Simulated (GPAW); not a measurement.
## Local fields in the dielectric function of ZnWO4 (P2/c)

Aim: the dielectric function of ZnWO4 (P2/c), with and without local fields.

Calculated with GPAW 26.7.0; LDA and many-body steps on it, plane waves.

This is a report of a sequence of runs, with most program output left out.

### 1. Set-up

Symmetry: P2/c, No. 13, monoclinic system. Conventional cell: a = 4.699 Å, b = 5.729 Å, c = 4.937 Å, α = 90.00°, β = 90.61°, γ = 90.00°. Nearest to Zn lie 6 O at 2.03 to 2.23 Å. Nearest to W lie 6 O at 1.80 to 2.14 Å. O has 2 W at 1.92 to 2.14 Å and 1 Zn at 2.03 Å nearest. O has 1 W at 1.80 Å and 2 Zn at 2.09 to 2.23 Å nearest. Farther neighbours and most contacts between anions are not listed.

As a file:

```xyz
12
Lattice="4.6986 0.0000 0.0000 0.0000 5.7293 0.0000 -0.0530 0.0000 4.9364" Properties=species:S:1:pos:R:3 pbc="T T T"
Zn    2.3361    3.9188    1.2341
Zn    2.3096    1.8105    3.7023
W    -0.0132    1.0461    1.2341
W    -0.0397    4.6832    3.7023
O     0.9695    0.6021    4.6220
O     3.6496    0.6021    2.7827
O     3.6761    5.1272    0.3144
O     0.9960    5.1272    2.1538
O     1.1840    2.1640    1.9726
O     3.4881    2.1640    0.4956
O     3.4616    3.5653    2.9638
O     1.1575    3.5653    4.4408
```

The cell and positions come from the Crystallography Open Database and are kept as given unless a step says otherwise. Spin-orbit coupling is left out unless a step names it.

### 2. Empty states on the mesh, 6×4×6 mesh, 176 bands

This step: GPAW 26.7.0; DFT, LDA, plane waves, PAW.

The sums over transitions need many empty states on a uniform mesh; this step solves for them.

run.py reads:

```python
import json
import numpy as np
from gpaw.mpi import world
from gpaw import GPAW

calc = GPAW('gs.gpw').fixed_density(kpts={'size': (6, 4, 6), 'gamma': True},
    nbands=205,
    convergence={'bands': 176},
    txt='nscf.txt')
calc.write('full.gpw', mode='all')
res = {}
kpts = calc.get_ibz_k_points()
res['kpts'] = kpts
res['eigenvalues'] = [calc.get_eigenvalues(kpt=k) for k in range(len(kpts))]
res['n_electrons'] = calc.get_number_of_electrons()

if world.rank == 0:
    with open('result.json', 'w') as f:
        json.dump(res, f, default=lambda x: x.tolist())
```

Command:

```bash
$ mpirun -n 4 gpaw python run.py
```

Wall time 5.3 min (4 MPI ranks of Intel Xeon 6975P-C (Granite Rapids), shared host); peak memory 2.4 GiB; 21 min of CPU time.

This step gave:

* gap: 2.835 eV
* k of the valence top: 0, 0.5, 0
* k of the conduction bottom: 0, 0.5, 0
* least direct gap: 2.835 eV
* k points computed: 76
* lowest point of the top converged band, above the valence top: 49.95 eV

On this mesh the gap is 2.835 eV.

### 3. RPA response

The response function is computed on a frequency grid, with local fields up to the given cutoff.

This step: linear response, RPA, on LDA, plane waves, PAW.

run.py reads:

```python
import json
import numpy as np
from gpaw.mpi import world
from gpaw.response.df import DielectricFunction

df = DielectricFunction('full.gpw',
    ecut=50,
    nbands=176,
    eta=0.2,
    frequencies={'type': 'nonlinear', 'domega0': 0.05, 'omega2': 10.0},
    intraband=False,
    txt='df.txt')
res = {'optical': {}, 'eels': []}
for d in 'xyz':
    y0, y = df.get_dielectric_function(direction=d, xc='RPA', filename=None)
    res['optical'][d] = [y0.real, y0.imag, y.real, y.imag]
res['w'] = df.get_frequencies()
for q_c in [[0.1666666667, 0, 0], [0.5, 0, 0], [0.8333333333, 0, 0], [1.1666666667, 0, 0]]:
    res['eels'].append(df.get_eels_spectrum(q_c=q_c, xc='RPA', filename=None))

if world.rank == 0:
    with open('result.json', 'w') as f:
        json.dump(res, f, default=lambda x: x.tolist())
```

Command:

```bash
$ mpirun -n 4 gpaw python run.py
```

Run time: 4.3 min. Hardware: 4 MPI ranks; peak memory 2.7 GiB.

This step gave:

- ε at zero frequency: 4.927
- the same without local fields: 5.717

The static value is 4.93.

The ε₂ has structure finer than the step of the table below, so its rows give means over 2 eV, whole bins alone (the curve runs from 0 to 39.8 eV). Peaks (eV: height): xx, no local fields 4.4: 9.26, 9.2: 3.90; xx, local fields 4.8: 4.58; yy, no local fields 4.4: 5.94, 7.4: 4.26; yy, local fields 4.4: 3.74, 7.4: 4.05; zz, no local fields 4.6: 7.16, 8.4: 4.31.

RPA, broadening 0.2 eV. The ε₂ by photon energy; means over each step:

```csv
photon energy (eV),"xx, no local fields","xx, local fields","yy, no local fields","yy, local fields","zz, no local fields","zz, local fields"
2,0.288,0.154,0.204,0.140,0.257,0.220
4,6.03,2.91,3.87,2.48,4.83,3.80
6,3.97,3.63,3.74,3.26,4.57,3.98
8,3.32,3.29,4.02,3.87,3.92,4.03
10,3.58,3.24,3.62,3.64,3.49,3.63
12,2.54,2.95,2.51,2.61,2.30,2.30
14,1.93,1.84,2.09,1.91,1.98,1.78
16,1.93,1.70,1.87,1.69,1.92,1.69
18,1.58,1.38,1.43,1.26,1.62,1.42
20,1.36,1.12,1.43,1.20,1.47,1.21
22,0.899,0.885,0.951,0.887,0.955,0.958
24,0.736,0.705,0.770,0.718,0.735,0.741
26,0.580,0.595,0.606,0.597,0.551,0.562
28,0.508,0.512,0.508,0.510,0.448,0.444
30,0.469,0.472,0.416,0.409,0.412,0.407
32,0.391,0.392,0.367,0.341,0.383,0.363
34,0.346,0.304,0.341,0.286,0.340,0.295
36,0.320,0.270,0.349,0.273,0.317,0.265
38,0.313,0.281,0.340,0.298,0.306,0.263
```

Optical limit, local fields. The loss function by energy loss; read off at these points:

```csv
energy loss (eV),xx,yy,zz
0.0,0,0,0
1.0,0.00172,0.00165,0.00180
2.0,0.00415,0.00397,0.00439
3.0,0.0123,0.0125,0.0142
4.0,0.0559,0.0547,0.0601
5.0,0.128,0.114,0.120
6.0,0.147,0.129,0.173
7.0,0.181,0.130,0.158
8.0,0.190,0.171,0.175
9.0,0.213,0.203,0.209
10.0,0.246,0.244,0.264
11.0,0.257,0.299,0.356
12.0,0.333,0.390,0.428
13.0,0.416,0.416,0.473
14.0,0.548,0.500,0.517
15.0,0.525,0.516,0.515
16.0,0.519,0.526,0.539
17.0,0.610,0.67,0.602
18.0,0.666,0.728,0.647
19.0,0.803,0.755,0.717
20.0,0.771,0.675,0.765
21.0,0.846,0.873,0.827
22.0,1.03,1.05,0.976
22.8,1.10,1.07,1.05
23.0,1.08,1.07,1.07
24.0,0.968,1.01,1.12
25.0,1.01,1.06,1.18
25.8,1.05,1.07,1.26
26.0,1.05,1.06,1.26
27.0,0.935,0.984,1.11
28.0,0.893,0.987,0.986
29.0,0.836,0.933,0.856
30.0,0.831,0.840,0.821
31.0,0.821,0.755,0.743
32.0,0.785,0.676,0.736
33.0,0.684,0.582,0.647
34.0,0.573,0.515,0.562
35.0,0.498,0.441,0.475
36.0,0.437,0.391,0.434
37.0,0.397,0.399,0.400
38.0,0.393,0.406,0.371
39.0,0.383,0.390,0.363
```

RPA, local fields; q along the first reciprocal vector. The -Im 1/eps(q) by energy loss; read off at these points:

```csv
energy loss (eV),q = 0.223 1/A,q = 0.669 1/A,q = 1.114 1/A,q = 1.560 1/A
0.0,0,0,0,0
2.0,0.00383,0.00292,0.00197,0.00136
4.0,0.0497,0.0341,0.0203,0.0135
6.0,0.139,0.108,0.0653,0.0387
8.0,0.187,0.149,0.104,0.0755
10.0,0.224,0.167,0.103,0.0814
12.0,0.300,0.252,0.176,0.111
14.0,0.515,0.460,0.344,0.207
16.0,0.526,0.532,0.478,0.327
18.0,0.659,0.667,0.573,0.399
20.0,0.782,0.702,0.564,0.411
22.0,1.01,0.834,0.592,0.409
23.0,1.02,0.779,0.565,0.409
24.0,0.939,0.778,0.604,0.460
25.4,1.03,0.914,0.665,0.480
25.6,1.03,0.913,0.671,0.488
26.0,1.03,0.907,0.675,0.494
28.0,0.887,0.808,0.638,0.475
30.0,0.833,0.806,0.674,0.483
32.0,0.826,0.792,0.706,0.557
32.6,0.802,0.795,0.735,0.588
33.4,0.720,0.756,0.714,0.609
34.0,0.663,0.711,0.683,0.599
36.0,0.500,0.534,0.585,0.565
38.0,0.443,0.480,0.528,0.538
```

### 4. ALDA response

This step: linear response, ALDA, on LDA, plane waves, PAW.

Changes to run.py since step 3:

```diff
@@ -14,7 +14,7 @@
 for d in 'xyz':
-    y0, y = df.get_dielectric_function(direction=d, xc='RPA', filename=None)
+    y0, y = df.get_dielectric_function(direction=d, xc='ALDA', filename=None)
     res['optical'][d] = [y0.real, y0.imag, y.real, y.imag]
 res['w'] = df.get_frequencies()
-for q_c in [[0.1666666667, 0, 0], [0.5, 0, 0], [0.8333333333, 0, 0], [1.1666666667, 0, 0]]:
-    res['eels'].append(df.get_eels_spectrum(q_c=q_c, xc='RPA', filename=None))
+for q_c in [[0.8333333333, 0, 0]]:
+    res['eels'].append(df.get_eels_spectrum(q_c=q_c, xc='ALDA', filename=None))
```

Command:

```bash
$ mpirun -n 4 gpaw python run.py
```

Run time: 2.3 min. Hardware: 4 MPI ranks; peak memory 2.9 GiB; 9.2 min of CPU time.

Numbers from this step:

```yaml
eps_at_zero_frequency: 5.008
the_same_without_local_fields: 5.717
```

The static value is 5.01.

The ε₂ has structure finer than the step of the table below, so its rows give means over 2 eV, whole bins alone (the curve runs from 0 to 39.8 eV). Peaks (eV: height): xx, no local fields 4.4: 9.26, 9.2: 3.90; xx, local fields 4.8: 4.74; yy, no local fields 4.4: 5.94, 7.4: 4.26; yy, local fields 4.4: 3.84, 7.4: 4.06; zz, no local fields 4.6: 7.16, 8.4: 4.31.

ALDA, broadening 0.2 eV. The ε₂ by photon energy; means over each step:

```csv
photon energy (eV),"xx, no local fields","xx, local fields","yy, no local fields","yy, local fields","zz, no local fields","zz, local fields"
2,0.288,0.158,0.204,0.143,0.257,0.225
4,6.03,3.02,3.87,2.55,4.83,3.90
6,3.97,3.67,3.74,3.30,4.57,4.03
8,3.32,3.24,4.02,3.90,3.92,4.04
10,3.58,3.31,3.62,3.69,3.49,3.66
12,2.54,3.03,2.51,2.65,2.30,2.34
14,1.93,1.92,2.09,2.00,1.98,1.86
16,1.93,1.80,1.87,1.78,1.92,1.77
18,1.58,1.45,1.43,1.32,1.62,1.49
20,1.36,1.22,1.43,1.28,1.47,1.31
22,0.899,0.900,0.951,0.902,0.955,0.969
24,0.736,0.723,0.770,0.736,0.735,0.743
26,0.580,0.602,0.606,0.610,0.551,0.565
28,0.508,0.516,0.508,0.515,0.448,0.449
30,0.469,0.473,0.416,0.413,0.412,0.410
32,0.391,0.394,0.367,0.350,0.383,0.370
34,0.346,0.324,0.341,0.307,0.340,0.313
36,0.320,0.298,0.349,0.310,0.317,0.291
38,0.313,0.309,0.340,0.334,0.306,0.291
```

### 5. RPA response, local-field cutoff (6×4×6 mesh, 176 bands, screening to 100 eV, broadening 0.2 eV)

This step: linear response, RPA, on LDA, plane waves, PAW.

Changes to run.py since step 4:

```diff
@@ -6,3 +6,3 @@
 df = DielectricFunction('full.gpw',
-    ecut=50,
+    ecut=100,
     nbands=176,
@@ -14,3 +14,3 @@
 for d in 'xyz':
-    y0, y = df.get_dielectric_function(direction=d, xc='ALDA', filename=None)
+    y0, y = df.get_dielectric_function(direction=d, xc='RPA', filename=None)
     res['optical'][d] = [y0.real, y0.imag, y.real, y.imag]
@@ -18,3 +18,3 @@
 for q_c in [[0.8333333333, 0, 0]]:
-    res['eels'].append(df.get_eels_spectrum(q_c=q_c, xc='ALDA', filename=None))
+    res['eels'].append(df.get_eels_spectrum(q_c=q_c, xc='RPA', filename=None))
```

Command:

```bash
$ mpirun -n 4 gpaw python run.py
```

It took 2.6 min on 4 MPI ranks; peak memory 7.1 GiB.

This step gave:

| Property | Result |
| --- | --- |
| ε at zero frequency | 4.880 |
| the same without local fields | 5.717 |

The static value is 4.88.

The ε₂ has structure finer than the step of the table below, so its rows give means over 2 eV, whole bins alone (the curve runs from 0 to 39.8 eV). Peaks (eV: height): xx, no local fields 4.4: 9.26, 9.2: 3.90; xx, local fields 4.8: 4.45; yy, no local fields 4.4: 5.94, 7.4: 4.26; yy, local fields 4.6: 3.66, 7.4: 3.89; zz, no local fields 4.6: 7.16, 8.4: 4.31.

RPA, broadening 0.2 eV. ε₂ against photon energy; means over each step:

```csv
photon energy (eV),"xx, no local fields","xx, local fields","yy, no local fields","yy, local fields","zz, no local fields","zz, local fields"
2,0.288,0.150,0.204,0.136,0.257,0.216
4,6.03,2.83,3.87,2.42,4.83,3.73
6,3.97,3.53,3.74,3.19,4.57,3.89
8,3.32,3.28,4.02,3.78,3.92,3.99
10,3.58,3.25,3.62,3.64,3.49,3.65
12,2.54,2.99,2.51,2.66,2.30,2.34
14,1.93,1.85,2.09,1.94,1.98,1.81
16,1.93,1.70,1.87,1.71,1.92,1.70
18,1.58,1.39,1.43,1.27,1.62,1.42
20,1.36,1.07,1.43,1.14,1.47,1.17
22,0.899,0.873,0.951,0.882,0.955,0.941
24,0.736,0.693,0.770,0.710,0.735,0.730
26,0.580,0.584,0.606,0.593,0.551,0.556
28,0.508,0.504,0.508,0.508,0.448,0.438
30,0.469,0.466,0.416,0.408,0.412,0.403
32,0.391,0.401,0.367,0.338,0.383,0.363
34,0.346,0.307,0.341,0.282,0.340,0.288
36,0.320,0.255,0.349,0.265,0.317,0.253
38,0.313,0.257,0.340,0.286,0.306,0.246
```

### 6. RPA response, fewer bands (6×4×6 mesh, 55 bands, screening to 50 eV, broadening 0.2 eV)

Changes to run.py since step 5:

```diff
@@ -6,4 +6,4 @@
 df = DielectricFunction('full.gpw',
-    ecut=100,
-    nbands=176,
+    ecut=50,
+    nbands=55,
     eta=0.2,
@@ -17,3 +17,3 @@
 res['w'] = df.get_frequencies()
-for q_c in [[0.8333333333, 0, 0]]:
+for q_c in []:
     res['eels'].append(df.get_eels_spectrum(q_c=q_c, xc='RPA', filename=None))
```

Command:

```bash
$ mpirun -n 4 gpaw python run.py
```

Wall time 12 s (4 MPI ranks); peak memory 2.2 GiB.

This step gave:

- ε at zero frequency: 2.818
- the same without local fields: 3.461

### 7. RPA response, scissors (6×4×6 mesh, 176 bands, screening to 50 eV, broadening 0.2 eV)

Changes to run.py since step 6:

```diff
@@ -7,3 +7,3 @@
     ecut=50,
-    nbands=55,
+    nbands=176,
     eta=0.2,
@@ -11,2 +11,3 @@
     intraband=False,
+    eshift=0.5,
     txt='df.txt')
```

Command:

```bash
$ mpirun -n 4 gpaw python run.py
```

Elapsed: 80 s, on 4 MPI ranks; peak memory 2.5 GiB; 5.3 min of CPU time.

This step gave:

* ε at zero frequency: 4.679
* the same without local fields: 5.380

The static value is 4.68.

### 8. RPA response, more bands than the file holds (6×4×6 mesh, 528 bands, screening to 30 eV, broadening 0.2 eV)

Changes to run.py since step 7:

```diff
@@ -6,4 +6,4 @@
 df = DielectricFunction('full.gpw',
-    ecut=50,
-    nbands=176,
+    ecut=30,
+    nbands=528,
     eta=0.2,
@@ -11,3 +11,2 @@
     intraband=False,
-    eshift=0.5,
     txt='df.txt')
```

Command:

```bash
$ mpirun -n 4 gpaw python run.py
```

Run time: 13 s. Hardware: 4 MPI ranks; peak memory 0.9 GiB.

The run stopped with an error after 13 s.

The fault put into this input: more bands than the file holds.

### 9. The runs together

Times are wall times on 4 MPI ranks of Intel Xeon 6975P-C (Granite Rapids), shared host, good to a factor of about two.

```csv
run,ε(0),without local fields,time
RPA response,4.93,5.72,4.3 min
ALDA response,5.01,5.72,2.3 min
"RPA response, local-field cutoff (6×4×6 mesh, 176 bands, screening to 100 eV, broadening 0.2 eV)",4.88,5.72,2.6 min
"RPA response, fewer bands (6×4×6 mesh, 55 bands, screening to 50 eV, broadening 0.2 eV)",2.82,3.46,12 s
"RPA response, scissors (6×4×6 mesh, 176 bands, screening to 50 eV, broadening 0.2 eV)",4.68,5.38,80 s
```

### 10. Summary of results

| Quantity | Value |
| --- | --- |
| RPA response | ε(0) 4.93 |
| ALDA response | ε(0) 5.01 |
| RPA response, local-field cutoff (6×4×6 mesh, 176 bands, screening to 100 eV, broadening 0.2 eV) | ε(0) 4.88 |
| RPA response, fewer bands (6×4×6 mesh, 55 bands, screening to 50 eV, broadening 0.2 eV) | ε(0) 2.82 |
| RPA response, scissors (6×4×6 mesh, 176 bands, screening to 50 eV, broadening 0.2 eV) | ε(0) 4.68 |

In words: In the optical limit the electronic ε(0) is 4.93, against 5.72 without local fields. ALDA response: ε(0) = 5.01. RPA response, local-field cutoff (6×4×6 mesh, 176 bands, screening to 100 eV, broadening 0.2 eV): ε(0) = 4.88. RPA response, fewer bands (6×4×6 mesh, 55 bands, screening to 50 eV, broadening 0.2 eV): ε(0) = 2.82. RPA response, scissors (6×4×6 mesh, 176 bands, screening to 50 eV, broadening 0.2 eV): ε(0) = 4.68. ε(0) converges slowly with a Γ-centred mesh, and this one is not shown settled. Unless a shift is named, the levels are those of the density functional, and only a kernel with a long-range part can bind an exciton.

[Paths, hosts, dates, memory and timing lines, banners, echoed tables and standing remarks are left out of the program output.]

[Logs are printed without paths, hosts, clocks, repeated set-up lines and the standing remarks that a program may print on its own settings, such as how far it seeks lower states.]

[Runs of the session that timed out or met a known fault of the program may be left out.]

[Hosts, paths, dates, database ids (printed as entryN), source tags and the programs' standing remarks are cut or masked in the printed files.]
